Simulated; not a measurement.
# Magnetic state of Y2Mn2O7 from several starts, part 2 of 2

Wanted: the moments of Y2Mn2O7 and the energy of each order that was tried.

Plane-wave spin-polarised DFT; first run at PBEsol with U = 4 eV on Mn d; each input names its own settings.

So far, largest site moment (μB): step 2 (order 1, typed as ferro ++++) 2.77.

### 3. Run 2 (antiferro ++−−)

Level of this step: PBEsol with U = 4 eV on Mn d; plane-wave spin-polarised DFT, collinear, default PAW files, self-consistent single point.

Opposed moments come next; the k mesh has the same density, so that energies compare.

The shells start from the occupation matrices of the lowest run so far, in the hope that the orders share one orbital state.

Contents of input.yaml:

```yaml
crystal:
  lattice:
    - [0.0, 4.95495, 4.95495]
    - [4.95495, 0.0, 4.95495]
    - [4.95495, 4.95495, 0.0]
  atoms:
    - { symbol: "Y", position: [0.125, 0.125, 0.125] }
    - { symbol: "Y", position: [0.625, 0.125, 0.125] }
    - { symbol: "Y", position: [0.125, 0.125, 0.625] }
    - { symbol: "Y", position: [0.125, 0.625, 0.125] }
    - { symbol: Mn, position: [0.625, 0.625, 0.625], spin: 4.5 }
    - { symbol: Mn, position: [0.125, 0.625, 0.625], spin: 4.5 }
    - { symbol: Mn, position: [0.625, 0.625, 0.125], spin: -4.5 }
    - { symbol: Mn, position: [0.625, 0.125, 0.625], spin: -4.5 }
    - { symbol: O, position: [0.54712, 0.95288, 0.95288] }
    - { symbol: O, position: [0.70288, 0.29712, 0.70288] }
    - { symbol: O, position: [0.95288, 0.54712, 0.54712] }
    - { symbol: O, position: [0.29712, 0.70288, 0.29712] }
    - { symbol: O, position: [0.95288, 0.54712, 0.95288] }
    - { symbol: O, position: [0.70288, 0.70288, 0.29712] }
    - { symbol: O, position: [0.54712, 0.95288, 0.54712] }
    - { symbol: O, position: [0.29712, 0.29712, 0.70288] }
    - { symbol: O, position: [0.70288, 0.29712, 0.29712] }
    - { symbol: O, position: [0.95288, 0.95288, 0.54712] }
    - { symbol: O, position: [0.29712, 0.70288, 0.70288] }
    - { symbol: O, position: [0.54712, 0.54712, 0.95288] }
    - { symbol: O, position: [0.0, 0.0, 0.0] }
    - { symbol: O, position: [0.25, 0.25, 0.25] }
magnetization:
  spin_polarized: true
kpoints:
  mp_grid: { grid: [4, 4, 4] }
hamiltonian:
  xc: pbesol
  hubbard:
    occupation_matrices:
      a4_more:
        matrix:
          - [0.9525, 0.053, 0.053, 0.0, 0.1059]
          - [0.053, 0.7226, 0.132, 0.0917, -0.132]
          - [0.053, 0.132, 0.7226, -0.0917, -0.132]
          - [0.0, 0.0917, -0.0917, 0.9525, 0.0]
          - [0.1059, -0.132, -0.132, 0.0, 0.7226]
      a4_less:
        matrix:
          - [0.1309, -0.024, -0.024, 0.0, -0.048]
          - [-0.024, 0.2175, -0.0663, -0.0415, 0.0663]
          - [-0.024, -0.0663, 0.2175, 0.0415, 0.0663]
          - [0.0, -0.0415, 0.0415, 0.1309, 0.0]
          - [-0.048, 0.0663, 0.0663, 0.0, 0.2175]
      a5_more:
        matrix:
          - [0.9525, -0.053, 0.053, 0.0, -0.1059]
          - [-0.053, 0.7226, -0.132, -0.0917, -0.132]
          - [0.053, -0.132, 0.7226, -0.0917, 0.132]
          - [0.0, -0.0917, -0.0917, 0.9525, 0.0]
          - [-0.1059, -0.132, 0.132, 0.0, 0.7226]
      a5_less:
        matrix:
          - [0.1309, 0.024, -0.024, 0.0, 0.048]
          - [0.024, 0.2175, 0.0663, 0.0415, 0.0663]
          - [-0.024, 0.0663, 0.2175, 0.0415, -0.0663]
          - [0.0, 0.0415, 0.0415, 0.1309, 0.0]
          - [0.048, 0.0663, -0.0663, 0.0, 0.2175]
      a6_more:
        matrix:
          - [0.9525, -0.053, -0.053, 0.0, 0.1059]
          - [-0.053, 0.7226, 0.132, -0.0917, 0.132]
          - [-0.053, 0.132, 0.7226, 0.0917, 0.132]
          - [0.0, -0.0917, 0.0917, 0.9525, 0.0]
          - [0.1059, 0.132, 0.132, 0.0, 0.7226]
      a6_less:
        matrix:
          - [0.1309, 0.024, 0.024, 0.0, -0.048]
          - [0.024, 0.2175, -0.0663, 0.0415, -0.0663]
          - [0.024, -0.0663, 0.2175, -0.0415, -0.0663]
          - [0.0, 0.0415, -0.0415, 0.1309, 0.0]
          - [-0.048, -0.0663, -0.0663, 0.0, 0.2175]
      a7_more:
        matrix:
          - [0.9525, 0.053, -0.053, 0.0, -0.1059]
          - [0.053, 0.7226, -0.132, 0.0917, 0.132]
          - [-0.053, -0.132, 0.7226, 0.0917, -0.132]
          - [0.0, 0.0917, 0.0917, 0.9525, 0.0]
          - [-0.1059, 0.132, -0.132, 0.0, 0.7226]
      a7_less:
        matrix:
          - [0.1309, -0.024, 0.024, 0.0, 0.048]
          - [-0.024, 0.2175, 0.0663, -0.0415, -0.0663]
          - [0.024, 0.0663, 0.2175, -0.0415, 0.0663]
          - [0.0, -0.0415, -0.0415, 0.1309, 0.0]
          - [0.048, -0.0663, 0.0663, 0.0, 0.2175]
    sites:
      - { site: 4, l: d, u_eff: 4.0, starting_ns: [{ spin: up, occupation_matrix: a4_more }, { spin: down, occupation_matrix: a4_less }] }
      - { site: 5, l: d, u_eff: 4.0, starting_ns: [{ spin: up, occupation_matrix: a5_more }, { spin: down, occupation_matrix: a5_less }] }
      - { site: 6, l: d, u_eff: 4.0, starting_ns: [{ spin: up, occupation_matrix: a6_less }, { spin: down, occupation_matrix: a6_more }] }
      - { site: 7, l: d, u_eff: 4.0, starting_ns: [{ spin: up, occupation_matrix: a7_less }, { spin: down, occupation_matrix: a7_more }] }
scf:
  occupations: { method: fermi_dirac, width: 0.05 }
  lower_state_search: "off"
checkpoint:
  write: ground.run
  compress: false
  write_wavefunctions: false
  write_every: 100000
```

Started as:

```
> dft run input.yaml --threads 32 --pin off --max-ram 143360MiB --backend cuda --events-out ev --progress --plain --runs-dir out
```

Numbers of over 12 decimals in the logs are rounded to 6 here.

Log:

```text
Warning: crystal.symmetry: narrowed to the stabiliser of the occupation matrices — unitary ops 8 → 4, anti-unitary 8 → 4; lowered by the specified shells (site 4, l: d), (site 5, l: d), (site 6, l: d), (site 7, l: d); largest admitted image defect 4.4e-16, smallest excluded 8.5e-5 — at a rounding scale rather than a splitting's, so precision (not physics) most likely lowered the group: (i) a fixed point transcribed at too few decimals — re-emit the block at full precision (to 7 decimals or more, rounded to nearest) from a symmetrised source (a converged report's `n_mat` / `n_mat_spinor`) (of a frozen-density pass: [rest of the remark cut]
[...]
concurrent solve slots: 24 of 32 are kept, ahead of what memory takes: no pass of the eigensolver takes more rounds on 24
[...]
Crystal: 22 atoms, lattice volume = 243.303 Å³
Basis set: ecut = 420 eV, 4693 PW (Γ)
Bands: 125, of which v1, the nominal top of the filled ones, is band 94 counted from 1 (93 counted from 0)
Symmetry: 4 space group operations
k-points: 24 of 64
[...]
Starting moments: Σ|m| = 18 μB on 4 of 22 sites
[...]
SCF iter   1: F=—  HF=-38520.032451 eV  |F-HF|=—  |Δ(HF+E_count)|=         —  Δρ=6.39e-2 (↑6.39e-2 ↓6.39e-2)  dr2=2.07e1  dr2_m=3.79e0  M=-0.000 μB ∫|m|=15.032 μB  β_m=0.30  ethr=3.10e-3  ⟨swp⟩=5.0  Hψ=19028  notcnv=0  defer=307
[...]
SCF iter   2: F=—  HF=-38518.851810 eV  |F-HF|=—  |Δ(HF+E_count)|=    1.18e0  Δρ=4.51e-2 (↑4.51e-2 ↓4.51e-2)  dr2=5.24e0  dr2_m=3.40e0  M=0.000 μB ∫|m|=14.520 μB  β_m=0.30  ethr=3.10e-3  ⟨swp⟩=3.0  Hψ=12104  notcnv=0  defer=1034
[...]
SCF iter   8: F=—  HF=-38519.901195 eV  |F-HF|=—  |Δ(HF+E_count)|=   3.31e-2  Δρ=6.72e-3 (↑6.72e-3 ↓6.72e-3)  dr2=4.40e-4  dr2_m=1.00e-1  M=0.000 μB ∫|m|=14.133 μB  β_m=0.30  ethr=6.17e-6  ⟨swp⟩=2.0  Hψ=9644  notcnv=0  defer=1038
[...]
SCF iter  16: F=-38519.952379 eV  HF=-38519.952379 eV  |F-HF|=2.69e-8  |Δ(HF+E_count)|=   3.60e-8  Δρ=2.43e-6 (↑2.43e-6 ↓2.24e-6)  dr2=3.42e-8  dr2_m=3.46e-9  M=-0.000 μB ∫|m|=13.789 μB  ethr=5.32e-11  ⟨swp⟩=2.0  Hψ=10704  notcnv=0
SCF 1 converged in 16 iterations: F = -38519.952379 eV  dr2 = 3.42e-8
[...]
SCF converged after 16 iterations
Magnetization: -0.0000 μB (94.0000 up, 94.0000 down)
Absolute magnetization: 13.8414 μB (∫|ρ↑−ρ↓|, with the PAW one-centre terms)
[...]
Per-site moments (μB) at R_I (Å): [(-0.00315221, 0.885042), (-0.00315221, 0.885042), (0.00315218, 0.885042), (0.00315218, 0.885042), (2.721616, 0.789654), (2.721616, 0.789654), (-2.721617, 0.789654), (-2.721617, 0.789654), (0.054909, 0.789654), (-2.005823354215215e-7, 0.789654), (-0.054908, 0.789654), (-2.0058233584922204e-7, 0.789654), (-2.0058233584973992e-7, 0.789654), (-1.9931341078518873e-7, 0.789654), (-2.00582335347193e-7, 0.789654), (-1.99313410 [...]
Free energy (F): -38519.952379 eV
[...]
Internal energy: -38519.952379 eV  (E = F + TS)
E sigma→0 (E₀):  -38519.952379 eV
Entropy (-TS):   -0.000000 eV (-0.000 meV/atom)
Fermi energy:    10.682547 eV
[...]
--- Specified on-site occupations, and those of the state reported ---
  electrons in the specified blocks: 19.9484 specified, 19.9658 found
  site 4 (l=d) ↑: largest change of an orbital's occupation 0.0224; electrons 4.0728 specified, 4.0474 found; spectral distance 0.0235
[...]
site 6 (l=d) ↓: largest change of an orbital's occupation 0.0224; electrons 4.0728 specified, 4.0474 found; spectral distance 0.0235
[...]
Occupation matrices written to <dir>
```

Elapsed: 2.3 s, on 1 × NVIDIA GB200 with 32 threads of Arm Neoverse V2, shared host; peak memory 1.3 GiB.

Site moment by atom:

```csv
atom,site moment (μB)
Y1,0.00
Y2,0.00
Y3,0.00
Y4,0.00
Mn5,2.72
Mn6,2.72
Mn7,-2.72
Mn8,-2.72
O9,0.05
O10,0.00
O11,-0.05
O12,0.00
O13,0.00
O14,0.00
O15,0.00
O16,0.00
O17,0.05
O18,0.00
O19,-0.05
O20,0.00
O21,0.00
O22,0.00
```

The run ends antiferromagnetic, with moments up to 2.72 μB, 4.28 meV an atom above the first run in free energy.

### 4. Run 3 (ferri +++−)

A self-consistent run from these starting moments shows which magnetic state they lead to.

The shells start from the occupation matrices of the lowest run so far, in the hope that the orders share one orbital state.

input.yaml, as its differences from that of step 3:

```diff
@@ -12,3 +12,3 @@
     - { symbol: Mn, position: [0.125, 0.625, 0.625], spin: 4.5 }
-    - { symbol: Mn, position: [0.625, 0.625, 0.125], spin: -4.5 }
+    - { symbol: Mn, position: [0.625, 0.625, 0.125], spin: 4.5 }
     - { symbol: Mn, position: [0.625, 0.125, 0.625], spin: -4.5 }
@@ -95,3 +95,3 @@
       - { site: 5, l: d, u_eff: 4.0, starting_ns: [{ spin: up, occupation_matrix: a5_more }, { spin: down, occupation_matrix: a5_less }] }
-      - { site: 6, l: d, u_eff: 4.0, starting_ns: [{ spin: up, occupation_matrix: a6_less }, { spin: down, occupation_matrix: a6_more }] }
+      - { site: 6, l: d, u_eff: 4.0, starting_ns: [{ spin: up, occupation_matrix: a6_more }, { spin: down, occupation_matrix: a6_less }] }
       - { site: 7, l: d, u_eff: 4.0, starting_ns: [{ spin: up, occupation_matrix: a7_less }, { spin: down, occupation_matrix: a7_more }] }
```

Log:

```text
[...]
Crystal: 22 atoms, lattice volume = 243.303 Å³
Basis set: ecut = 420 eV, 4693 PW (Γ)
Bands: 125, of which v1, the nominal top of the filled ones, is band 94 counted from 1 (93 counted from 0)
Symmetry: 4 space group operations
k-points: 24 of 64
[...]
Starting moments: Σ|m| = 18 μB on 4 of 22 sites
[...]
Free energy (F): -38519.975747 eV
[...]
Internal energy: -38519.975746 eV  (E = F + TS)
E sigma→0 (E₀):  -38519.975746 eV
Entropy (-TS):   -0.000000 eV (-0.000 meV/atom)
Fermi energy:    10.691466 eV
[...]
--- Specified on-site occupations, and those of the state reported ---
  electrons in the specified blocks: 19.9484 specified, 19.9617 found
[...]
Occupation matrices written to <dir>
[key lines of the parts left out:]
SCF converged after 17 iterations
Magnetization: 6.0000 μB (97.0000 up, 91.0000 down)
```

Run time: 2.3 s. Hardware: 1 × NVIDIA GB200 with 32 threads; peak memory 1.3 GiB.

Site moment by atom:

```csv
atom,site moment (μB)
Y1,0.00
Y2,0.00
Y3,0.00
Y4,0.01
Mn5,2.74
Mn6,2.74
Mn7,2.74
Mn8,-2.70
O9,-0.01
O10,-0.01
O11,-0.06
O12,-0.06
O13,-0.06
O14,-0.06
O15,-0.01
O16,-0.01
O17,-0.01
O18,-0.01
O19,-0.06
O20,-0.06
O21,0.00
O22,0.00
```

The run ends ferrimagnetic, with moments up to 2.74 μB, 3.22 meV an atom above the first run in free energy.

### 5. Ranking

Lowest of the starts tried; no proof of the ground state. Ranking, by row:

```csv
typed order,final state,order kept,energy over the lowest (meV an atom),energy (meV a magnetic atom),largest moment (μB),net moment (μB a cell),atoms
ferro ++++,ferromagnetic,yes,0,0,2.767,12,22
ferri +++-,ferrimagnetic,yes,3.219,17.7,2.745,6,22
antiferro ++--,antiferromagnetic,yes,4.281,23.55,2.722,0,22
```

### 6. Do the couplings give these energies?

Couplings from a run on the lowest state (constrained moments), the nearest shells, then any above a tenth of the largest J:

```csv
pair,distance (Å),mean J (meV),range within the shell (meV)
Mn–Mn,3.50,3.12,0
Mn–Mn,6.07,-0.0236,0
Mn–Mn,7.01,0.0754,0.46
```

With E = −Σ J e·e over ordered pairs, summed pair by pair out to 7.83 Å, the orders cost (meV a magnetic atom):

```csv
typed order,self-consistent,from the couplings
ferro ++++,0.0,0.0
ferri +++-,17.7,18.2
antiferro ++--,23.5,24.3
```

### 7. Results

```yaml
lowest_state_found: ferromagnetic (typed ferro ++++)
largest_site_moment_in_that_state: 2.77 μB
net_moment_a_cell_in_that_state: 12 μB
next_state: ferrimagnetic, 17.7 meV a magnetic atom higher
```

In words: Of the runs that finished, the ferromagnetic state from the start «ferro ++++» lies lowest, with moments up to 2.77 μB, 18 meV a magnetic atom below the next, a ferrimagnetic state. The moments on Mn change by no more than 3 % between the orders, so they keep their size. The couplings rank the orders as the self-consistent runs do; the largest miss is 0.727 meV, on an order at 23.5 meV.

What this leaves open: Only 3 distinct collinear end states were compared; further patterns, canted and longer-period orders are not in the ranking. The cell is a database entry; whether it is the phase that this substance takes at low temperature was not checked, so the results belong to this structure alone.

[Logs and program files are shortened in this print: banners, set-up blocks, solver, clock and traceback lines can be left out without a mark of their own.]

[Logs are printed without paths, hosts, clocks, repeated set-up lines and the standing remarks that a program may print on its own settings, such as how far it seeks lower states.]

[Hosts, paths, dates, database ids (printed as entryN), source tags and the programs' standing remarks are cut or masked in the printed files.]

[Where a cell is said to come from a database of computed structures, the database is the Materials Project.]
